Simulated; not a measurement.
# What KCaF3 (Pm-3m) distorts into, part 2 of 2

Aim: this structure of KCaF3 (Pm-3m) is to be tested for unstable modes, and one is followed downhill.

DFT PBEsol, scalar-relativistic, plane waves, PAW; PAW set soft_1.

So far, highest frequency on the path or at a solved wavevector (cm⁻¹): step 2 (response at finite wavevector) 511. Also lowest frequency on the path (cm⁻¹): step 2 -97.0.

## 4. The mode frozen in, largest atomic shift 0.45 Å

The atoms are moved along the unstable eigenvector, the largest shift by 0.45 Å, with the cell fixed.

File input.yaml:

```yaml
crystal:
  lattice:
    - [-4.4069609864, 0.0, 0.0]
    - [0.0, -4.4069609864, -4.4069609864]
    - [0.0, -4.4069609864, 4.4069609864]
  atoms:
    - { symbol: K, position: [0.5, 0.0, 0.5] }
    - { symbol: K, position: [0.5, 0.5, 0.0] }
    - { symbol: Ca, position: [0.0, 0.5, 0.5] }
    - { symbol: Ca, position: [0.0, 0.0, 0.0] }
    - { symbol: F, position: [0.0, 0.3010555915, 0.1989444085] }
    - { symbol: F, position: [0.0, 0.6989444085, 0.8010555915] }
    - { symbol: F, position: [0.0, 0.1989444085, 0.6989444085] }
    - { symbol: F, position: [0.0, 0.8010555915, 0.3010555915] }
    - { symbol: F, position: [0.5, 0.5, 0.5] }
    - { symbol: F, position: [0.5, 0.0, 0.0] }
kpoints:
  mp_grid: { grid: [6, 4, 4] }
hamiltonian:
  xc: pbesol
  pseudopotentials: { kind: paw, paw: { folder: soft_1 }, xc_functional: pbe }
scf:
  occupations: { method: gaussian, width: 0.02 }
output:
  forces: true
  stress: true
  eigenvalues: true
```

On the command line:

```console
> dft run input.yaml --threads 4 --pin off --max-ram 10240MiB --backend cpu --events-out ev --progress --plain --runs-dir out
```

Numbers of over 12 decimals in the logs are rounded to 6 here.

Output:

```text
[...]
Crystal: 10 atoms, lattice volume = 171.178 Å³
Basis set: ecut = 420 eV, 3395 PW (Γ), exchange–correlation on 60×90×90 points (8 copies of the dense FFT grid, shifted against one another)
Bands: 50, of which v1, the nominal top of the filled ones, is band 40 counted from 1 (39 counted from 0)
Symmetry: 16 space group operations
[...]
k-points: 24 of 96
[...]
k-point 0: bands = [... 36 lower, 1.1988, 1.2094, 1.2521, 1.2521, 7.7253, 10.1691, 10.1691, 10.3907, ... 5 higher]
  k-point 1: bands = [... 36 lower, 1.0263, 1.1658, 1.2049, 1.2438, 8.1437, 10.2851, 10.3043, 10.3407, ... 5 higher]
  k-point 2: bands = [... 36 lower, 1.0751, 1.0751, 1.2197, 1.2197, 9.1824, 9.1824, 10.5179, 10.5179, ... 5 higher]
  k-point 23: bands = [... 36 lower, 0.9239, 0.9239, 1.3132, 1.3132, 10.5152, 10.5152, 10.5782, 10.5782, ... 5 higher]
[key lines of the parts left out:]
SCF converged after 11 iterations
Free energy (F): -11439.918634 eV
Fermi energy:    4.539280 eV
P = ⅓ Tr σ = -1.1201 GPa (-11.201 kbar)
```

Elapsed: 5.3 s, on 4 threads of Arm Neoverse V1, shared host; peak memory 0.57 GiB.

Numbers from this step:

```
pressure                         : -1.120 GPa
gap on the k-mesh                : 6.372 eV
energy from the undistorted cell : -15.30 meV/atom
```

The energy, extrapolated to zero smearing, is -15.30 meV/atom against the undistorted cell.

The run ends at a pressure of -1.12 GPa, with forces up to 0.058 eV/Å.

## 5. Energy along the mode, all amplitudes (two of the runs are shown above)

An imaginary frequency means negative curvature, so the energy should fall and then rise again as anharmonic terms take over.

This step gave:

```yaml
depth_at_the_lowest_point_sampled: 15.30 meV/atom
largest_atomic_shift_at_that_point: 0.45 Å
```

Table of energy from the parent by largest atomic shift:

| largest atomic shift (Å) | energy from the parent (meV/atom) |
| --- | --- |
| 0.000 | 0 |
| 0.040 | -0.204 |
| 0.080 | -0.809 |
| 0.140 | -2.41 |
| 0.220 | -5.57 |
| 0.320 | -10.3 |
| 0.450 | -15.3 |
| 0.600 | -13.8 |

Displacement at unit largest shift by atom:

| atom | x (Å) | y (Å) | z (Å) | size |
| --- | --- | --- | --- | --- |
| K1 | 0.00 | 0.00 | 0.00 | 0.00 |
| K2 | 0.00 | 0.00 | 0.00 | 0.00 |
| Ca3 | 0.00 | 0.00 | 0.00 | 0.00 |
| Ca4 | 0.00 | 0.00 | 0.00 | 0.00 |
| F5 | 0.00 | 0.00 | -1.00 | 1.00 |
| F6 | 0.00 | 0.00 | 1.00 | 1.00 |
| F7 | 0.00 | 1.00 | 0.00 | 1.00 |
| F8 | 0.00 | -1.00 | 0.00 | 1.00 |
| F9 | 0.00 | 0.00 | 0.00 | 0.00 |
| F10 | 0.00 | 0.00 | 0.00 | 0.00 |

The lowest of the steps tried is at 0.45 Å, 15.3 meV/atom below the parent; the bottom of the well need not coincide with a step.

## 6. Relaxing from the distorted cell

Starting from the lowest point found, all atoms and the cell are let go, so that strain and other modes of the same symmetry can join in.

input.yaml, as its differences from that of step 4:

```diff
@@ -22,3 +22,3 @@
 scf:
-  occupations: { method: gaussian, width: 0.02 }
+  occupations: { method: fixed }
 output:
@@ -27 +27,6 @@
   eigenvalues: true
+relax:
+  adjacent_minimum: "off"
+  f_tol: 0.002
+  max_steps: 120
+  cell: { stress_tol: 0.03 }
```

Output:

```text
[...]
Crystal: 10 atoms, lattice volume = 171.178 Å³
Basis set: ecut = 420 eV, 3395 PW (Γ), exchange–correlation on 60×90×90 points (8 copies of the dense FFT grid, shifted against one another)
Bands: 50, of which v1, the nominal top of the filled ones, is band 40 counted from 1 (39 counted from 0)
Symmetry: 16 space group operations
[...]
k-points: 24 of 96
[...]
SCF iter   1: F=—  HF=-11453.477841 eV  |F-HF|=—  |Δ(HF+E_count)|=         —  Δρ=1.83e-1  dr2=5.25e1  ethr=3.10e-3  ⟨swp⟩=7.3  Hψ=5526  notcnv=0  defer=160
[...]
SCF iter  10: F=-11439.918634 eV  HF=-11439.918634 eV  |F-HF|=6.60e-9  |Δ(HF+E_count)|=   8.80e-7  Δρ=6.35e-6  dr2=6.21e-8  ethr=1.25e-10  ⟨swp⟩=13.6  Hψ=7665  notcnv=0
SCF 1 converged in 10 iterations: F = -11439.918634 eV  dr2 = 6.21e-8
[...]
relax step   1: F+E_penalty+E_count = -11439.91863399 eV  Δ(F+E_penalty+E_count) = +0.000e0 eV  max|allowed force component| = 5.801e-2 eV/Å  Δτ_max = 0.0000 Å  P = -1.120 GPa  Ω = 171.178 Å³  (10 SCF iters, dr2 threshold 1.00e-7 eV, accepted)
Crystal: 10 atoms, lattice volume = 166.887 Å³
Basis set: ecut = 420 eV, 3267 PW (Γ), exchange–correlation on 60×90×90 points (8 copies of the dense FFT grid, shifted against one another)
[...]
iter 1 solved again at ethr=4.66e-5 eV; its pass at ethr=3.10e-3 eV (dr2=3.73e-2 eV) is discarded
[...]
SCF iter   6: F=-11439.964191 eV  HF=-11439.964191 eV  |F-HF|=3.46e-7  |Δ(HF+E_count)|=   3.70e-6  Δρ=2.37e-5  dr2=5.59e-7  ethr=1.25e-9  ⟨swp⟩=11.4  Hψ=6344  notcnv=0
SCF 2 converged in 6 iterations: F = -11439.964191 eV  dr2 = 5.59e-7
[...]
relax step   2: F+E_penalty+E_count = -11439.96419113 eV  Δ(F+E_penalty+E_count) = -4.556e-2 eV  max|allowed force component| = 5.142e-2 eV/Å  Δτ_max = 0.0560 Å  P = -0.066 GPa  Ω = 166.887 Å³  energy of the carried Pulay correction = +6.670e-3 eV  (6 SCF iters, dr2 threshold 1.00e-6 eV, accepted)
Crystal: 10 atoms, lattice volume = 165.151 Å³
Basis set: ecut = 420 eV, 3227 PW (Γ), exchange–correlation on 60×90×90 points (8 copies of the dense FFT grid, shifted against one another)
[...]
SCF iter   6: F=-11439.977727 eV  HF=-11439.977727 eV  |F-HF|=8.28e-8  |Δ(HF+E_count)|=   2.25e-6  Δρ=1.30e-5  dr2=1.81e-7  ethr=6.23e-10  ⟨swp⟩=11.0  Hψ=6184  notcnv=0
SCF 3 converged in 6 iterations: F = -11439.977727 eV  dr2 = 1.81e-7
relax step   3: F+E_penalty+E_count = -11439.97772676 eV  Δ(F+E_penalty+E_count) = -1.354e-2 eV  max|allowed force component| = 8.828e-3 eV/Å  Δτ_max = 0.0716 Å  P = +0.083 GPa  Ω = 165.151 Å³  energy of the carried Pulay correction = +9.417e-3 eV  (6 SCF iters, dr2 threshold 4.99e-7 eV, accepted)
[...]
relax step   4: F+E_penalty+E_count = -11439.97735921 eV  Δ(F+E_penalty+E_count) = +3.676e-4 eV  max|allowed force component| = 4.896e-4 eV/Å  Δτ_max = 0.0081 Å  P = +0.000 GPa  Ω = 165.516 Å³  energy of the carried Pulay correction = +8.838e-3 eV  (5 SCF iters, dr2 threshold 5.46e-8 eV, accepted)
[...]
relax step   5: F+E_penalty+E_count = -11439.97130907 eV  Δ(F+E_penalty+E_count) = +6.050e-3 eV  max|allowed force component| = 3.491e-4 eV/Å  Δτ_max = 0.0000 Å  P = -0.093 GPa  Ω = 165.516 Å³  stress off target by 1.32e-1 GPa  SCF on the basis re-selected at this cell (its energy is not comparable with the rows above)  (7 SCF iters)
[...]
relax step   6: F+E_penalty+E_count = -11439.97201251 eV  Δ(F+E_penalty+E_count) = -7.034e-4 eV  max|allowed force component| = 5.600e-4 eV/Å  Δτ_max = 0.0040 Å  P = -0.005 GPa  Ω = 165.181 Å³  energy of the carried Pulay correction = +5.292e-4 eV  (5 SCF iters, dr2 threshold 4.36e-8 eV, accepted)
[...]
SCF iter   6: F=-11439.971560 eV  HF=-11439.971560 eV  |F-HF|=7.28e-12  |Δ(HF+E_count)|=  1.62e-10  Δρ=1.70e-7  dr2=2.59e-11  ethr=1.00e-12  ⟨swp⟩=13.8  Hψ=6804  notcnv=0
SCF 7 converged in 6 iterations: F = -11439.971560 eV  dr2 = 2.59e-11
relax step   7: F+E_penalty+E_count = -11439.97155970 eV  Δ(F+E_penalty+E_count) = +4.528e-4 eV  max|allowed force component| = 5.443e-4 eV/Å  Δτ_max = 0.0000 Å  P = -0.010 GPa  Ω = 165.181 Å³  stress off target by 2.21e-2 GPa  SCF on the basis re-selected at this cell (its energy is not comparable with the rows above)  (6 SCF iters)
[...]
SCF converged after 6 iterations
Free energy (F): -11439.971560 eV
[...]
Internal energy: -11439.971560 eV  (E = F + TS)
E sigma→0 (E₀):  -11439.971560 eV
Fermi energy:    1.595404 eV
[...]
--- Forces (eV/Å), atoms counted from 1 ---
  atom   1  K      0.00000000    -0.00000000     0.00000000
  atom   2  K      0.00000000     0.00000000     0.00000000
  atom   3  Ca     0.00000000     0.00000000     0.00000000
  atom   4  Ca    -0.00000000    -0.00000000     0.00000000
  atom   5  F     -0.00000000    -0.00000000     0.00054432
  atom   6  F      0.00000000     0.00000000    -0.00054432
  atom   7  F     -0.00000000    -0.00054432     0.00000000
  atom   8  F      0.00000000     0.00054432    -0.00000000
  atom   9  F      0.00000000     0.00000000     0.00000000
  atom  10  F      0.00000000    -0.00000000    -0.00000000
  max |Σ_I F_I| component: 3.39e-21 eV/Å
--- Stress (GPa, compression-positive) ---
        0.015095       0.000000      -0.000000
        0.000000      -0.022128      -0.000000
       -0.000000      -0.000000      -0.022128
  P = ⅓ Tr σ = -0.0097 GPa (-0.097 kbar)
--- Band table (eV; the first three rows and the last of 24) ---
  k-point 0: bands = [... 36 lower, 1.3510, 1.4499, 1.5730, 1.5730, 8.1594, 10.3853, 10.3853, 10.6638, ... 6 higher]
  k-point 1: bands = [... 36 lower, 1.3202, 1.4146, 1.4913, 1.5366, 8.5965, 10.5193, 10.5642, 10.6978, ... 6 higher]
  k-point 2: bands = [... 36 lower, 1.3194, 1.3194, 1.5300, 1.5300, 9.6647, 9.6647, 10.7713, 10.7713, ... 6 higher]
  k-point 23: bands = [... 36 lower, 1.2159, 1.2159, 1.5304, 1.5304, 10.8338, 10.8338, 10.8668, 10.8668, ... 6 higher]
--- Relaxed structure (5 steps of the walk, 5 accepted, 2 SCFs on fresh bases) ---
  F+E_penalty+E_count = -11439.97155970 eV   max|allowed force component| = 5.443e-4 eV/Å   (the final SCF, on the basis selected at the relaxed cell)
  cell:  # Å, volume = 165.1807 Å³
    - [-4.439930, 0, 0]
    - [0, -4.312972, -4.312972]
    - [0, -4.312972, 4.312972]
  atoms:
    - { symbol: K, position: [0.5, 0.0, 0.5] }
    - { symbol: K, position: [0.5, 0.5, 0.0] }
    - { symbol: Ca, position: [0, 0.5, 0.5] }
    - { symbol: Ca, position: [0, 4.723591104156021e-19, 1.5745303680520076e-19] }
    - { symbol: F, position: [0, 0.315069, 0.184931] }
    - { symbol: F, position: [0, 0.684931, 0.815069] }
    - { symbol: F, position: [0, 0.184931, 0.684931] }
    - { symbol: F, position: [0, 0.815069, 0.315069] }
    - { symbol: F, position: [0.5, 0.5, 0.5] }
    - { symbol: F, position: [0.5, 4.723591104156022e-19, 1.5745303680520066e-19] }
```

Wall time 28 s (4 threads); peak memory 0.59 GiB.

The steps of the relaxation:

| step | energy less that of the first step (eV) | largest force component (eV/Å) | pressure (GPa) | volume (Å³) |
| --- | --- | --- | --- | --- |
| 1 | 0.0000 | 0.0580 | -1.12 | 171.18 |
| 2 | -0.0456 | 0.0514 | -0.07 | 166.89 |
| 3 | -0.0591 | 0.0088 | 0.08 | 165.15 |
| 4 | -0.0587 | 0.0005 | 0.00 | 165.52 |
| 5* | -0.0527 | 0.0003 | -0.09 | 165.52 |
| 6 | -0.0534 | 0.0006 | -0.01 | 165.18 |
| 7* | -0.0529 | 0.0005 | -0.01 | 165.18 |

Relaxation steps marked * repeat the geometry before them on a plane-wave basis chosen anew for their cell, so energy and pressure can jump there.

The run keeps the 16 symmetry operations that it works with, so distortions that break them were not tested.

| cell as run | before | after | change |
| --- | --- | --- | --- |
| a (Å) | 4.407 | 4.440 | +0.7 % |
| b (Å) | 6.232 | 6.099 | -2.1 % |
| c (Å) | 6.232 | 6.099 | -2.1 % |
| volume (Å³/atom) | 17.12 | 16.52 | -3.5 % |

The atoms that moved most (Å, as changes of fractional coordinates times the final cell):

| atom | dx | dy | dz | length |
| --- | --- | --- | --- | --- |
| F6 | 0.000 | 0.000 | 0.121 | 0.121 |
| F7 | 0.000 | 0.121 | 0.000 | 0.121 |
| F8 | 0.000 | -0.121 | 0.000 | 0.121 |
| F5 | 0.000 | 0.000 | -0.121 | 0.121 |

Final coordinates:

```cif
data_structure
_symmetry_space_group_name_H-M 'P 1'
_symmetry_Int_Tables_number 1
_cell_length_a 4.4399
_cell_length_b 6.0995
_cell_length_c 6.0995
_cell_angle_alpha 90.000
_cell_angle_beta 90.000
_cell_angle_gamma 90.000
_cell_volume 165.18
loop_
_atom_site_label
_atom_site_type_symbol
_atom_site_fract_x
_atom_site_fract_y
_atom_site_fract_z
_atom_site_occupancy
K1 K 0.50000 0.00000 0.50000 1
K2 K 0.50000 0.50000 0.00000 1
Ca3 Ca 0.00000 0.50000 0.50000 1
Ca4 Ca 0.00000 0.00000 0.00000 1
F5 F 0.00000 0.31507 0.18493 1
F6 F 0.00000 0.68493 0.81507 1
F7 F 0.00000 0.18493 0.68493 1
F8 F 0.00000 0.81507 0.31507 1
F9 F 0.50000 0.50000 0.50000 1
F10 F 0.50000 0.00000 0.00000 1
```

Numbers from this step:

| Quantity | Value |
| --- | --- |
| pressure | -0.009720 GPa |
| gap on the k-mesh | 6.564 eV |
| volume per atom | 16.52 Å³ |

The distorted start has space group P4/mbm; the relaxation ends in P4/mbm.

## 7. The new phase in its own primitive cell

The relaxed structure is symmetrised, reduced to its primitive cell and relaxed tightly, as its phonons need.

input.yaml, the sections that differ from step 6:

```yaml
crystal:
  lattice:
    - [6.0994631892, 0.0, 0.0]
    - [0.0, 6.0994631892, 0.0]
    - [0.0, 0.0, 4.439929911]
  atoms:
    - { symbol: K, position: [0.0, 0.5, 0.5] }
    - { symbol: K, position: [0.5, 0.0, 0.5] }
    - { symbol: Ca, position: [0.5, 0.5, 0.0] }
    - { symbol: Ca, position: [0.0, 0.0, 0.0] }
    - { symbol: F, position: [0.315069135, 0.184930865, 0.0] }
    - { symbol: F, position: [0.684930865, 0.815069135, 0.0] }
    - { symbol: F, position: [0.184930865, 0.684930865, 0.0] }
    - { symbol: F, position: [0.815069135, 0.315069135, 0.0] }
    - { symbol: F, position: [0.5, 0.5, 0.5] }
    - { symbol: F, position: [0.0, 0.0, 0.5] }
kpoints:
  mp_grid: { grid: [4, 4, 6] }
relax:
  adjacent_minimum: "off"
  f_tol: 0.001
  max_steps: 60
  cell: { stress_tol: 0.01 }
# hamiltonian, scf, output: as in step 6
```

Output:

```text
[...]
Crystal: 10 atoms, lattice volume = 165.181 Å³
Basis set: ecut = 420 eV, 3227 PW (Γ), exchange–correlation on 90×90×60 points (8 copies of the dense FFT grid, shifted against one another)
Bands: 50, of which v1, the nominal top of the filled ones, is band 40 counted from 1 (39 counted from 0)
Symmetry: 16 space group operations
[...]
k-points: 24 of 96
[...]
- { symbol: K, position: [0.5, 0, 0.500000] }
    - { symbol: Ca, position: [0.5, 0.5, 0.0] }
    - { symbol: Ca, position: [0, 0, 0.0] }
    - { symbol: F, position: [0.315113, 0.184887, 0.0] }
    - { symbol: F, position: [0.684887, 0.815113, 0.0] }
    - { symbol: F, position: [0.184887, 0.684887, 0.0] }
    - { symbol: F, position: [0.815113, 0.315113, 0.0] }
    - { symbol: F, position: [0.5, 0.5, 0.500000] }
    - { symbol: F, position: [0, 0, 0.500000] }
[key lines of the parts left out:]
SCF converged after 6 iterations
Free energy (F): -11439.971598 eV
Fermi energy:    1.596998 eV
P = ⅓ Tr σ = -0.0018 GPa (-0.018 kbar)
```

It took 16 s on 4 threads; peak memory 0.58 GiB; 60 s of CPU time.

Little changed from the start: no atom moved by 0.005 Å and no cell edge by 0.1 %.

Numbers from this step:

```yaml
pressure: -0.001779 GPa
gap_on_the_k_mesh: 6.565 eV
volume_per_atom: 16.51 Å³
direct_gap_on_mesh: 6.587 eV
```

The largest force component left is 0.029 meV/Å and the pressure is -0.002 GPa, within the tolerances set. The cell now holds 16.51 Å³/atom.

## 8. The phases reached

The phases reached along the modes that were followed are set side by side.

Energies are those of the first relaxation, on the mesh of the frozen mode; space group, volume and gap are those of the last relaxation. Phases, by row:

| mode frozen in | space group | energy from parent (meV/atom) | volume (Å³/atom) | gap on mesh (eV) | lowest zone-centre optical mode (cm⁻¹) | largest shift (Å) |
| --- | --- | --- | --- | --- | --- | --- |
| parent | Pm-3m | 0 | 17.12 | 6.257 | – | – |
| q = (-0.5, -0.5, -0.5), 97i cm⁻¹ | I4/mcm | -21.35 | 16.5 | 6.612 | -58 | 0.565 |
| q = (-0.5, -0.5, -0.5), 97i cm⁻¹ | R-3c | -22.3 | 16.58 | 6.643 | -40.7 | 0.465 |
| q = (-0.5, -0.5, -0.5), 97i cm⁻¹ | Imma | -24.61 | 16.53 | 6.669 | 34.8 | 0.569 |
| q = (0, -0.5, -0.5), 96i cm⁻¹ | P4/mbm | -20.59 | 16.51 | 6.565 | – | 0.561 |

## 9. Results

```
unstable mode of the parent                                                      : q = (0, -0.5, -0.5), 96i cm⁻¹
depth at the lowest point sampled                                                : 15.3 meV/atom
largest atomic shift at that point                                               : 0.45 Å
space group reached (within 0.01 Å)                                              : P4/mbm
energy gained over the parent (first relaxation, on the mesh of the frozen mode) : 20.6 meV/atom
volume per atom, phase reached                                                   : 16.5 Å³
gap on the k-mesh, phase reached                                                 : 6.57 eV
```

In words: Along this mode the structure falls into P4/mbm, 20.6 meV/atom below the parent. At the parent's cell the well is 15.30 meV/atom deep on the steps tried, with its lowest point at a shift of 0.45 Å. Relaxing atoms and cell changes the gain by +5.29 meV/atom against the lowest step (energies at zero smearing). The modes of the phase reached were not computed on this path. Of the 4 patterns followed to their end from this parent, this one ends 4.02 meV/atom above the lowest, Imma. Another end point lies within 1 meV/atom; how such a difference moves with mesh and cutoff was not tested. Each path keeps the symmetry of its pattern, so a lower phase may lie along a pattern not tried. The PAW files were made for PBE and serve the other functionals too.

[Logs are printed without paths, hosts, clocks, repeated set-up lines and the standing remarks that a program may print on its own settings, such as how far it seeks lower states.]

[Hosts, paths, dates, database ids (printed as entryN), source tags and the programs' standing remarks are cut or masked in the printed files.]
